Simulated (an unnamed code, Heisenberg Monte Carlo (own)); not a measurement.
# Two sublattices by hand: the ordering temperature of CaNi5

Given the couplings of CaNi5, at what temperature do the two kinds of site order in mean field, and which carries the larger order?

Method: PBE; plane-wave spin-polarised DFT, collinear, default PAW files, exchange couplings from one run's states, in the unnamed code.

In doubt: couplings from runs with rigid moments are approximate, which bears on exchange couplings and what follows from them.

### 1. Starting point

The structure is hexagonal, space group P6/mmm (No. 191). Conventional cell: a = 4.875 Å, b = 4.875 Å, c = 3.895 Å, α = 90.00°, β = 90.00°, γ = 120.00°. Nearest to Ca lie 18 Ni at 2.81 to 3.12 Å. Nearest to Ni lie 8 Ni at 2.40 to 2.44 Å and 4 Ca at 3.12 Å. Nearest to Ni lie 9 Ni at 2.40 to 2.81 Å and 3 Ca at 2.81 Å. Farther neighbours are not listed.

### 2. Given

File input.yaml:

```yaml
crystal:
  lattice:
    - [4.8749353285, 0.0, 0.0]
    - [-2.4374676643, 4.2218178363, 0.0]
    - [0.0, 0.0, 3.89506798]
  atoms:
    - { symbol: Ca, position: [0.0, 0.0, 0.0] }
    - { symbol: Ni, position: [0.5, 0.0, 0.5], spin: 0.4 }
    - { symbol: Ni, position: [0.5, 0.5, 0.5], spin: 0.4 }
    - { symbol: Ni, position: [0.0, 0.5, 0.5], spin: 0.4 }
    - { symbol: Ni, position: [0.33333333, 0.66666667, 0.0], spin: 0.4 }
    - { symbol: Ni, position: [0.66666667, 0.33333333, 0.0], spin: 0.4 }
magnetization:
  spin_polarized: true
kpoints:
  mp_grid: { grid: [8, 8, 10] }
  band_path:
    path:
      - [0.0, 0.0, 0.0]
      - [0.5, 0.0, 0.0]
      - [0.3333333333, 0.3333333333, 0.0]
      - [0.0, 0.0, 0.0]
      - [0.0, 0.0, 0.5]
      - [0.5, 0.0, 0.5]
      - [0.3333333333, 0.3333333333, 0.5]
    npoints: 11
hamiltonian:
  xc: pbe
scf:
  occupations: { method: fermi_dirac, width: 0.1 }
  lower_state_search: "off"
output:
  write_bands: true
  eigenstates:
    nscf_kmesh: { grid: [10, 10, 12] }
    top_band: c75
    exchange_couplings: { magnetic: [{ species: Ni }] }
checkpoint:
  read: ground.run
```

Run with:

```bash
dft run input.yaml --threads 4 --pin off --max-ram 8192MiB --backend cpu --events-out ev --progress --plain --runs-dir out
```

Numbers of over 12 decimals in the logs are rounded to 6 here.

What it wrote:

```text
[...]
k-point 0 ↑: bands = [... 46 lower, 14.0724, 14.6487, 14.6879, 14.6879, 16.0549, 16.4444, 16.7796, 16.7796, ... 8 higher]
  k-point 1 ↑: bands = [... 46 lower, 14.0840, 14.5730, 14.5730, 14.6488, 15.7989, 16.0395, 16.7328, 16.7328, ... 8 higher]
  k-point 2 ↑: bands = [... 46 lower, 14.1424, 14.2723, 14.2723, 14.6489, 14.6574, 15.9877, 16.5909, 16.5909, ... 8 higher]
  k-point 59 ↓: bands = [... 46 lower, 14.3239, 14.3632, 14.4322, 14.7849, 14.9729, 15.3347, 15.5820, 16.3163, ... 8 higher]
[key lines of the parts left out:]
SCF converged after 3 iterations
Magnetization: 1.7798 μB (50.8899 up, 49.1101 down)
Free energy (F): -31016.204448 eV
Fermi energy:    14.732601 eV
```

Wall time 40 min (4 threads of Intel Xeon 6975P-C (Granite Rapids), shared host); peak memory 4.2 GiB.

This run about the ferromagnetic state, at constrained moments, gave the couplings below, with E = −Σ J_ij e_i·e_j over ordered pairs of unit vectors. The magnetic atoms fall into two kinds: Ni(A) (Ni2, Ni3 and Ni4) and Ni(B) (Ni5 and Ni6). For one atom of each kind the table lists the shells whose term z × |J| reaches 10 % of the larger total from either end (a cut chosen so that the result stays within 4 % of the full sum); s is +1 for parallel and −1 for opposed moments in this state.

| from | to | distance (Å) | z | s | J (meV) | z s J (meV) |
| --- | --- | --- | --- | --- | --- | --- |
| Ni(A) | Ni(A) | 2.44 | 4 | +1 | 3.76 | 15.0 |
| Ni(A) | Ni(B) | 2.40 | 4 | +1 | 3.23 | 12.9 |
| Ni(A) | Ni(B) | 4.20 | 8 | +1 | 0.272 | 2.18 |
| Ni(B) | Ni(A) | 2.40 | 6 | +1 | 3.23 | 19.4 |
| Ni(B) | Ni(A) | 4.20 | 12 | +1 | 0.272 | 3.26 |

### 3. The molecular fields

Let m_A and m_B be the thermal means along each atom's own direction. Each pair counts twice, so an atom of kind a feels h_a = 2 Σ_b M_ab m_b, with M_ab the sum of z s J from a to the atoms of kind b. For classical unit spins m_a ≈ h_a/(3 k_BT) near the transition, so order sets in where k_BT = (2/3) λ, with λ the largest eigenvalue of M.

| M (meV) | to Ni(A) | to Ni(B) |
| --- | --- | --- |
| from Ni(A) | 15.04 | 15.10 |
| from Ni(B) | 22.64 | 0 |

λ = (M_AA + M_BB)/2 + √[((M_AA − M_BB)/2)² + M_AB M_BA] = 7.52 + √[(7.52)² + 341.8] = 27.5 meV, so T = 2 × 27.48 / (3 × 0.08617) = 213 K. The program, with all shells, gives 205 K.

### 4. Summary of results

```
largest eigenvalue of M               : 27.5 meV
mean-field temperature by hand        : 213 K
mean-field temperature of the program : 205 K
```

What this shows: The 2 × 2 matrix gives a mean-field temperature of 213 K, 3.5 % from the program's value. The eigenvector has m_B/m_A = 0.82: just below the transition Ni(A) carries the larger order. With fluctuations the other estimates are 127 K by Tyablikov, 141 K by Monte Carlo (own code), smoothed heat-capacity peak and 155 K by its susceptibility peak.

**Limits.** On simple test lattices, Monte Carlo cells of this size put the heat-capacity peak about 5 % under the transition. In sibling runs with other settings (the kind of rotation; 1 of 1 at rigid moments) this order has 150 K in mean field. This exercise is set only for crystals whose listed pairs give the program's mean-field value within 4 %, so that agreement is no test of the method. Temperatures are for classical spins of fixed length. Moments collapsed or turned in other starts, so a Heisenberg model is a rough guide here. The cell is a computed entry of a database, at its computed volume; whether it is the phase that this substance takes at low temperature was not checked, so the results belong to this structure alone. The program's own search for lower states was off in the run that this rests on.

[Logs and program files are shortened in this print: banners, set-up blocks, solver, clock and traceback lines can be left out without a mark of their own.]

[Logs are printed without paths, hosts, clocks, repeated set-up lines and the standing remarks that a program may print on its own settings, such as how far it seeks lower states.]

[Hosts, paths, dates, database ids (printed as entryN), source tags and the programs' standing remarks are cut or masked in the printed files.]

[Where a cell is said to come from a database of computed structures, the database is the Materials Project.]
